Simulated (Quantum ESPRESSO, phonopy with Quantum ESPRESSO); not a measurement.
# LiBr (Fm-3m): phonons against volume, part 7 of 8

Wanted: mode Grüneisen parameters of LiBr and a free-energy fit over volumes.

What experiment has found for this phase:
- volume expansion coefficient 149.4 1e-6/K and heat capacity C_P per formula unit 48.9 J/mol/K near room temperature (given in “High-Throughput Prediction of Finite-Temperature Properties using the Quasi-Harmonic Approximation”, 2016, arXiv:1603.06924)
- volume expansion coefficient 146.7 1e-6/K near room temperature (given in “Descriptors for thermal expansion in solids”, 2017, arXiv:1701.03966)

Quantum ESPRESSO 7.5; DFT LDA, scalar-relativistic, plane waves, GBRV ultrasoft pseudopotentials.

So far. Step 13 (Ground state at this cell, V/V0 0.985): The run ends at a pressure of 0.52 GPa. Step 14 (Born charges and dielectric tensor): The Born charges sum to zero within 0.0064 e; the rest is removed before use. Acoustic frequencies in this log differ from zero by the error of the sum rule, which ph.x does not impose.

### 15. Forces on a displaced cell

One atom (for the harmonic constants) or a pair of atoms (for the cubic ones) is moved by a few hundredths of an ångström; the forces on all atoms give a column of force constants. The threshold is tight because the forces are small.

System of this step: LiBr. The cell holds 54 atoms: 27 Li and 27 Br. Cell: a = 11.208 Å, b = 11.208 Å, c = 11.208 Å, α = 60.0°, β = 60.0°, γ = 60.0°. It derives from LiBr, repeated 3×3×3.

disp-00001.in

```
 &control
    calculation='scf',
    prefix='x',
    outdir='./tmp',
    pseudo_dir='./pseudo',
    tprnfor=.true.,
    disk_io='none',
 /
 &system
    ibrav=0,
    nat=54,
    ntyp=2,
    ecutwfc=45.0,
    ecutrho=270.0,
    occupations='fixed',
    nbnd=137,
 /
 &electrons
    conv_thr=1.0d-11,
    mixing_beta=0.7,
    electron_maxstep=100,
 /
ATOMIC_SPECIES
 Li      6.9400  Li.upf
 Br     79.9040  Br.upf
CELL_PARAMETERS angstrom
     0.000000000    7.925114177    7.925114177
     7.925114177    0.000000000    7.925114177
     7.925114177    7.925114177    0.000000000
ATOMIC_POSITIONS crystal
 Li     0.001784471   0.000000000   0.000000000
 Li     0.333333333   0.000000000   0.000000000
 Li     0.666666667   0.000000000   0.000000000
 Li     0.000000000   0.333333333   0.000000000
 Li     0.333333333   0.333333333   0.000000000
 Li     0.666666667   0.333333333   0.000000000
 Li     0.000000000   0.666666667   0.000000000
 Li     0.333333333   0.666666667   0.000000000
 Li     0.666666667   0.666666667   0.000000000
 Li     0.000000000   0.000000000   0.333333333
 Li     0.333333333   0.000000000   0.333333333
 Li     0.666666667   0.000000000   0.333333333
 Li     0.000000000   0.333333333   0.333333333
 Li     0.333333333   0.333333333   0.333333333
 Li     0.666666667   0.333333333   0.333333333
 Li     0.000000000   0.666666667   0.333333333
 Li     0.333333333   0.666666667   0.333333333
 Li     0.666666667   0.666666667   0.333333333
 Li     0.000000000   0.000000000   0.666666667
 Li     0.333333333   0.000000000   0.666666667
 Li     0.666666667   0.000000000   0.666666667
 Li     0.000000000   0.333333333   0.666666667
 Li     0.333333333   0.333333333   0.666666667
 Li     0.666666667   0.333333333   0.666666667
 Li     0.000000000   0.666666667   0.666666667
 Li     0.333333333   0.666666667   0.666666667
 Li     0.666666667   0.666666667   0.666666667
 Br     0.166666667   0.166666667   0.166666667
 Br     0.500000000   0.166666667   0.166666667
 Br     0.833333333   0.166666667   0.166666667
 Br     0.166666667   0.500000000   0.166666667
 Br     0.500000000   0.500000000   0.166666667
 Br     0.833333333   0.500000000   0.166666667
 Br     0.166666667   0.833333333   0.166666667
 Br     0.500000000   0.833333333   0.166666667
 Br     0.833333333   0.833333333   0.166666667
 Br     0.166666667   0.166666667   0.500000000
 Br     0.500000000   0.166666667   0.500000000
 Br     0.833333333   0.166666667   0.500000000
 Br     0.166666667   0.500000000   0.500000000
 Br     0.500000000   0.500000000   0.500000000
 Br     0.833333333   0.500000000   0.500000000
 Br     0.166666667   0.833333333   0.500000000
 Br     0.500000000   0.833333333   0.500000000
 Br     0.833333333   0.833333333   0.500000000
 Br     0.166666667   0.166666667   0.833333333
 Br     0.500000000   0.166666667   0.833333333
 Br     0.833333333   0.166666667   0.833333333
 Br     0.166666667   0.500000000   0.833333333
 Br     0.500000000   0.500000000   0.833333333
 Br     0.833333333   0.500000000   0.833333333
 Br     0.166666667   0.833333333   0.833333333
 Br     0.500000000   0.833333333   0.833333333
 Br     0.833333333   0.833333333   0.833333333
K_POINTS automatic
 2 2 2 0 0 0
```

Started as:

```console
OMP_NUM_THREADS=1 mpirun -n 4 pw.x -nk 4 -in disp-00001.in > disp-00001.out
```

What it wrote:

```text
[banner, memory and clock lines left out]
Program PWSCF v.7.5

     Message from routine setup:
     using ibrav=0 with symmetry is DISCOURAGED, use correct ibrav instead

     G-vector sticks info

     bravais-lattice index     =            0
     lattice parameter (alat)  =      21.1797  a.u.
     unit-cell volume          =    6718.0492 (a.u.)^3
     number of atoms/cell      =           54
     number of atomic types    =            2
     number of electrons       =       270.00
[...]
atom    1 type  1   force =    -0.00000000   -0.00087450   -0.00087450
     atom    2 type  1   force =     0.00000000    0.00011888    0.00011888
     atom    3 type  1   force =     0.00000000    0.00011723    0.00011723
[...]
atom   53 type  2   force =     0.00004139   -0.00001958   -0.00001958
     atom   54 type  2   force =    -0.00004098   -0.00002019   -0.00002019

     Total force =     0.001476     Total SCF correction =     0.000007
     Message from routine punch:
     Nothing written, as per user request (disk_io='none')
[key lines of the parts left out:]
!    total energy              =   -1649.37528735 Ry
convergence has been achieved in  10 iterations
```

Wall time 14 min (4 MPI ranks of Intel Xeon at 2.70GHz, shared host).

### 16. Phonons, V/V0 0.985

This step: DFT LDA, scalar-relativistic, plane waves, GBRV ultrasoft pseudopotentials (phonopy with Quantum ESPRESSO 4.10.0 / 7.5).

It took 14 min on 8 threads.

No mode is imaginary beyond numerical noise along the path. The highest zone-centre mode (no LO–TO term) moved by +4.7 % for a volume change of -1.5 %.

The time given is that of the 2 pw.x runs on displaced cells behind this step.

### 17. Self-consistent run, V/V0 1.03

A tight ground state at this cell gives the energy of this member; its pressure is the stress at this cutoff, which can carry an offset from the finite basis.

This step: DFT LDA, scalar-relativistic, plane waves, GBRV ultrasoft pseudopotentials (Quantum ESPRESSO 7.5).

System of this step: LiBr. It takes space group Fm-3m (No. 225, cubic). The conventional cell has a = 5.363 Å, b = 5.363 Å, c = 5.363 Å, α = 90.00°, β = 90.00°, γ = 90.00°. Nearest to Li lie 6 Br at 2.68 Å. Nearest to Br lie 6 Li at 2.68 Å. Farther neighbours and most contacts between anions are not listed.

scf.in

```
 &control
    calculation='scf',
    prefix='x',
    outdir='./tmp',
    pseudo_dir='./pseudo',
    tprnfor=.true.,
    tstress=.true.,
 /
 &system
    ibrav=0,
    nat=2,
    ntyp=2,
    ecutwfc=45.0,
    ecutrho=270.0,
    occupations='fixed',
    nbnd=7,
 /
 &electrons
    conv_thr=1.0d-12,
    mixing_beta=0.7,
    electron_maxstep=100,
 /
ATOMIC_SPECIES
 Li      6.9400  Li.upf
 Br     79.9040  Br.upf
CELL_PARAMETERS angstrom
     0.000000000    2.681336198    2.681336198
     2.681336198    0.000000000    2.681336198
     2.681336198    2.681336198    0.000000000
ATOMIC_POSITIONS crystal
 Li     0.000000000   0.000000000   0.000000000
 Br     0.500000000   0.500000000   0.500000000
K_POINTS automatic
 8 8 8 0 0 0
```

Started as:

```console
OMP_NUM_THREADS=1 mpirun -n 8 pw.x -nk 8 -in scf.in > scf.out
```

What it wrote:

```text
[banner, memory and clock lines left out]
Program PWSCF v.7.5

     Message from routine setup:
     using ibrav=0 with symmetry is DISCOURAGED, use correct ibrav instead

     G-vector sticks info

     bravais-lattice index     =            0
     lattice parameter (alat)  =       7.1658  a.u.
     unit-cell volume          =     260.1839 (a.u.)^3
     number of atoms/cell      =            2
     number of atomic types    =            2
     number of electrons       =        10.00
[...]
atom    2 type  2   force =     0.00000000    0.00000000   -0.00000000

     Total force =     0.000000     Total SCF correction =     0.000000

     Computing stress (Cartesian axis) and pressure

          total   stress  (Ry/bohr**3)                   (kbar)     P=       -9.32
  -0.00006338   0.00000000   0.00000000           -9.32        0.00        0.00
   0.00000000  -0.00006338   0.00000000            0.00       -9.32        0.00
   0.00000000  -0.00000000  -0.00006338            0.00       -0.00       -9.32

     XML data file, charge density, pseudopotentials, collected wavefunctions
[key lines of the parts left out:]
!    total energy              =     -61.08786688 Ry
convergence has been achieved in   9 iterations
```

Elapsed: 3.6 s, on 8 MPI ranks.

The run ends at a pressure of -0.93 GPa.

### 18. Born charges and dielectric tensor

In a polar crystal the Born charges and ε∞ give the long-range dipole term that a finite supercell misses. They are those of this k-mesh and were not tested on a denser one; where the gap is small they converge slowly, and the LO modes with them.

ph.in

```
phonons
 &inputph
    prefix='x',
    outdir='./tmp',
    fildyn='x.dyn',
    tr2_ph=1.0d-18,
    epsil=.true.,
 /
0.000000000 0.000000000 0.000000000
```

scf.in is that of step 17.

Started as:

```console
OMP_NUM_THREADS=1 mpirun -n 8 ph.x -nk 8 -in ph.in > ph.out
```

What it wrote:

```text
[banner, memory and clock lines left out]
Program PHONON v.7.5

     ./tmp/x.save/

     IMPORTANT: XC functional enforced from input :
     Exchange-correlation= PZ
                           (   1   1   0   0   0   0   0)
     Any further DFT definition will be discarded
     Please, verify this is what you really want

     G-vector sticks info

     Reading collected, re-writing distributed wavefunctions in ./tmp/

     Number and degeneracy of irreps per q-point
       N         xq(1)         xq(2)         xq(3)   N irreps
[...]
freq (    1) =      -0.092789 [THz] =      -3.095111 [cm-1]
     freq (    2) =      -0.092789 [THz] =      -3.095111 [cm-1]
     freq (    3) =      -0.092789 [THz] =      -3.095111 [cm-1]
     freq (    4) =       5.370972 [THz] =     179.156350 [cm-1]
     freq (    5) =       5.370972 [THz] =     179.156350 [cm-1]
     freq (    6) =       5.370972 [THz] =     179.156350 [cm-1]
 **************************************************************************

     Mode symmetry, O_h (m-3m)  point group:

     freq (   1-   3) =         -3.1  [cm-1]   --> T_1u G_15  G_4- I
     freq (   4-   6) =        179.2  [cm-1]   --> T_1u G_15  G_4- I
```

Elapsed: 22 s, on 8 MPI ranks.

The Born charges sum to zero within 0.0061 e; the rest is removed before use. Acoustic frequencies in this log differ from zero by the error of the sum rule, which ph.x does not impose.

### 19. A displaced supercell

One atom (for the harmonic constants) or a pair of atoms (for the cubic ones) is moved by a few hundredths of an ångström; the forces on all atoms give a column of force constants. The threshold is tight because the forces are small.

System of this step: LiBr. The cell holds 54 atoms: 27 Li and 27 Br. Its edges and angles: a = 11.376 Å, b = 11.376 Å, c = 11.376 Å, α = 60.0°, β = 60.0°, γ = 60.0°. It derives from LiBr, repeated 3×3×3.

disp-00001.in: that of step 15 with these lines changed.

```diff
@@ -26,7 +26,7 @@
 CELL_PARAMETERS angstrom
-     0.000000000    7.925114177    7.925114177
-     7.925114177    0.000000000    7.925114177
-     7.925114177    7.925114177    0.000000000
+     0.000000000    8.044008593    8.044008593
+     8.044008593    0.000000000    8.044008593
+     8.044008593    8.044008593    0.000000000
 ATOMIC_POSITIONS crystal
- Li     0.001784471   0.000000000   0.000000000
+ Li     0.001758096   0.000000000   0.000000000
  Li     0.333333333   0.000000000   0.000000000
```

Started as:

```console
OMP_NUM_THREADS=1 mpirun -n 4 pw.x -nk 4 -in disp-00001.in > disp-00001.out
```

What it wrote:

```text
[banner, memory and clock lines left out]
Program PWSCF v.7.5

     Message from routine setup:
     using ibrav=0 with symmetry is DISCOURAGED, use correct ibrav instead

     G-vector sticks info

     bravais-lattice index     =            0
     lattice parameter (alat)  =      21.4974  a.u.
     unit-cell volume          =    7024.9652 (a.u.)^3
     number of atoms/cell      =           54
     number of atomic types    =            2
     number of electrons       =       270.00
[...]
atom    1 type  1   force =     0.00000000   -0.00073356   -0.00073356
     atom    2 type  1   force =     0.00000000    0.00011634    0.00011634
     atom    3 type  1   force =     0.00000000    0.00011483    0.00011483
[...]
atom   53 type  2   force =     0.00004238   -0.00002086   -0.00002086
     atom   54 type  2   force =    -0.00004256   -0.00002063   -0.00002063

     Total force =     0.001256     Total SCF correction =     0.000005
     Message from routine punch:
     Nothing written, as per user request (disk_io='none')
[key lines of the parts left out:]
!    total energy              =   -1649.37132504 Ry
convergence has been achieved in  10 iterations
```

It took 15 min on 4 MPI ranks.

### 20. Phonons, V/V0 1.03

This step: DFT LDA, scalar-relativistic, plane waves, GBRV ultrasoft pseudopotentials (phonopy with Quantum ESPRESSO 4.10.0 / 7.5).

The job ended after 15 min (8 threads; 2 h of CPU time).

Phonopy, LO-TO term from ph.x's tensors. Phonon branches along the path, in cm⁻¹:

```csv
point,branch 1,branch 2,branch 3,branch 4,branch 5,branch 6
Γ,0,0,0,179,179,337
halfway,56,56,98,194,194,292
X,80,80,108,167,173,173
halfway,82,89,109,173,178,192
U,82,104,107,190,190,236
jump to K,82,104,107,190,190,236
halfway,60,65,101,181,208,333
Γ,0,0,0,179,179,337
halfway,51,51,91,187,187,350
L,73,73,127,206,206,365
halfway,79,91,119,200,200,304
W,94,101,101,192,192,233
halfway,88,89,109,178,184,204
X,80,80,108,167,173,173
```

The phonon branches as a text plot (rows in cm⁻¹):

```
    357 |                                   ********
    342 |**                      ***********        *
    327 |  **                 ***                    *
    312 |    *
    296 |     **            **                        *
    281 |                                              *
    266 |                  *
    251 |       **                                      *
    236 |                 *                              ***
    220 |         *      *                                  *
    205 |               *  ********            ********      *
    190 |  ********    * *******   **      ****        ********
    175 |**        ******       ***********                  ****
    160 |            *
    144 |
    129 |                                       ******
    114 |       ****************               *      ***    ****
     99 |     **        ******  *            **        ******
     84 |    *     *********  ** **         *       ******   ****
     68 |       ***         *****          *   *******
     53 |  ** **                *****    ** ***
     38 |    *                     ***     *
     23 | ***                        *  ***
      8 |**                           ***
         Γ           X  U|K            Γ         L        W     X
```

No mode is imaginary beyond numerical noise along the path. The highest zone-centre mode (no LO–TO term) moved by -9.2 % for a volume change of +3.0 %.

The time given is that of the 2 pw.x runs on displaced cells behind this step.

### 21. Ground state at this cell, V/V0 0.97

A tight ground state at this cell gives the energy of this member; its pressure is the stress at this cutoff, which can carry an offset from the finite basis.

This step: DFT LDA, scalar-relativistic, plane waves, GBRV ultrasoft pseudopotentials (Quantum ESPRESSO 7.5).

System of this step: LiBr. Symmetry: Fm-3m, No. 225, cubic system. Conventional cell: a = 5.256 Å, b = 5.256 Å, c = 5.256 Å, α = 90.00°, β = 90.00°, γ = 90.00°. Nearest to Li lie 6 Br at 2.63 Å. Nearest to Br lie 6 Li at 2.63 Å. Farther neighbours and most contacts between anions are not listed.

scf.in: that of step 18 with these lines changed.

```diff
@@ -26,5 +26,5 @@
 CELL_PARAMETERS angstrom
-     0.000000000    2.681336198    2.681336198
-     2.681336198    0.000000000    2.681336198
-     2.681336198    2.681336198    0.000000000
+     0.000000000    2.628226406    2.628226406
+     2.628226406    0.000000000    2.628226406
+     2.628226406    2.628226406    0.000000000
 ATOMIC_POSITIONS crystal
```

Started as:

```console
OMP_NUM_THREADS=1 mpirun -n 8 pw.x -nk 8 -in scf.in > scf.out
```

What it wrote:

```text
[banner, memory and clock lines left out]
Program PWSCF v.7.5

     Message from routine setup:
     using ibrav=0 with symmetry is DISCOURAGED, use correct ibrav instead

     G-vector sticks info

     bravais-lattice index     =            0
     lattice parameter (alat)  =       7.0239  a.u.
     unit-cell volume          =     245.0276 (a.u.)^3
     number of atoms/cell      =            2
     number of atomic types    =            2
     number of electrons       =        10.00
[...]
atom    2 type  2   force =    -0.00000000    0.00000000    0.00000000

     Total force =     0.000000     Total SCF correction =     0.000000

     Computing stress (Cartesian axis) and pressure

          total   stress  (Ry/bohr**3)                   (kbar)     P=       10.85
   0.00007372   0.00000000   0.00000000           10.85        0.00        0.00
   0.00000000   0.00007372   0.00000000            0.00       10.85        0.00
   0.00000000   0.00000000   0.00007372            0.00        0.00       10.85

     XML data file, charge density, pseudopotentials, collected wavefunctions
[key lines of the parts left out:]
!    total energy              =     -61.08781425 Ry
convergence has been achieved in   9 iterations
```

The job ended after 3.4 s (8 MPI ranks; 24 s of CPU time).

The run ends at a pressure of 1.08 GPa.

### 22. Born charges and dielectric tensor

In a polar crystal the Born charges and ε∞ give the long-range dipole term that a finite supercell misses. They are those of this k-mesh and were not tested on a denser one; where the gap is small they converge slowly, and the LO modes with them.

ph.in is that of step 18.

scf.in is that of step 21.

Started as:

```console
OMP_NUM_THREADS=1 mpirun -n 8 ph.x -nk 8 -in ph.in > ph.out
```

What it wrote:

```text
[banner, memory and clock lines left out]
Program PHONON v.7.5

     ./tmp/x.save/

     IMPORTANT: XC functional enforced from input :
     Exchange-correlation= PZ
                           (   1   1   0   0   0   0   0)
     Any further DFT definition will be discarded
     Please, verify this is what you really want

     G-vector sticks info

     Reading collected, re-writing distributed wavefunctions in ./tmp/

     Number and degeneracy of irreps per q-point
       N         xq(1)         xq(2)         xq(3)   N irreps
[...]
freq (    1) =      -0.326729 [THz] =     -10.898498 [cm-1]
     freq (    2) =      -0.326729 [THz] =     -10.898498 [cm-1]
     freq (    3) =      -0.326729 [THz] =     -10.898498 [cm-1]
     freq (    4) =       6.399785 [THz] =     213.473856 [cm-1]
     freq (    5) =       6.399785 [THz] =     213.473856 [cm-1]
     freq (    6) =       6.399785 [THz] =     213.473856 [cm-1]
 **************************************************************************

     Mode symmetry, O_h (m-3m)  point group:

     freq (   1-   3) =        -10.9  [cm-1]   --> T_1u G_15  G_4- I
     freq (   4-   6) =        213.5  [cm-1]   --> T_1u G_15  G_4- I
```

Elapsed: 38 s, on 8 MPI ranks; 5 min of CPU time.

ε∞:

```
3.75 0.00 0.00
0.00 3.75 0.00
0.00 0.00 3.75
```

The Born charges sum to zero within 0.0065 e; the rest is removed before use. Acoustic frequencies in this log differ from zero by the error of the sum rule, which ph.x does not impose.

### 23. Forces on a displaced cell

One atom (for the harmonic constants) or a pair of atoms (for the cubic ones) is moved by a few hundredths of an ångström; the forces on all atoms give a column of force constants. The threshold is tight because the forces are small.

System of this step: LiBr. The cell holds 54 atoms: 27 Li and 27 Br. Cell: a = 11.151 Å, b = 11.151 Å, c = 11.151 Å, α = 60.0°, β = 60.0°, γ = 60.0°. It derives from LiBr, repeated 3×3×3.

disp-00001.in: that of step 19 with these lines changed.

```diff
@@ -26,7 +26,7 @@
 CELL_PARAMETERS angstrom
-     0.000000000    8.044008593    8.044008593
-     8.044008593    0.000000000    8.044008593
-     8.044008593    8.044008593    0.000000000
+     0.000000000    7.884679217    7.884679217
+     7.884679217    0.000000000    7.884679217
+     7.884679217    7.884679217    0.000000000
 ATOMIC_POSITIONS crystal
- Li     0.001758096   0.000000000   0.000000000
+ Li     0.001793622   0.000000000   0.000000000
  Li     0.333333333   0.000000000   0.000000000
```

Started as:

```console
OMP_NUM_THREADS=1 mpirun -n 4 pw.x -nk 4 -in disp-00001.in > disp-00001.out
```

What it wrote:

```text
[banner, memory and clock lines left out]
Program PWSCF v.7.5

     Message from routine setup:
     using ibrav=0 with symmetry is DISCOURAGED, use correct ibrav instead

     G-vector sticks info

     bravais-lattice index     =            0
     lattice parameter (alat)  =      21.0716  a.u.
     unit-cell volume          =    6615.7439 (a.u.)^3
     number of atoms/cell      =           54
     number of atomic types    =            2
     number of electrons       =       270.00
[...]
atom    1 type  1   force =    -0.00000000   -0.00092712   -0.00092712
     atom    2 type  1   force =    -0.00000000    0.00011965    0.00011965
     atom    3 type  1   force =    -0.00000000    0.00011805    0.00011805
[...]
atom   53 type  2   force =     0.00004134   -0.00001972   -0.00001972
     atom   54 type  2   force =    -0.00004146   -0.00001982   -0.00001982

     Total force =     0.001562     Total SCF correction =     0.000007
     Message from routine punch:
     Nothing written, as per user request (disk_io='none')
[key lines of the parts left out:]
!    total energy              =   -1649.36954716 Ry
convergence has been achieved in  10 iterations
```

It took 12 min on 4 MPI ranks; 47 min of CPU time.

(Part 7 of 8 ends here.)

[Logs are printed without paths, hosts, clocks, repeated set-up lines and the standing remarks that a program may print on its own settings, such as how far it seeks lower states.]

[Hosts, paths, dates, database ids (printed as entryN), source tags and the programs' standing remarks are cut or masked in the printed files.]

[A step with changed settings may run another functional than the one named; its input shows which.]

[Of the runs on displaced cells, only some may be shown.]
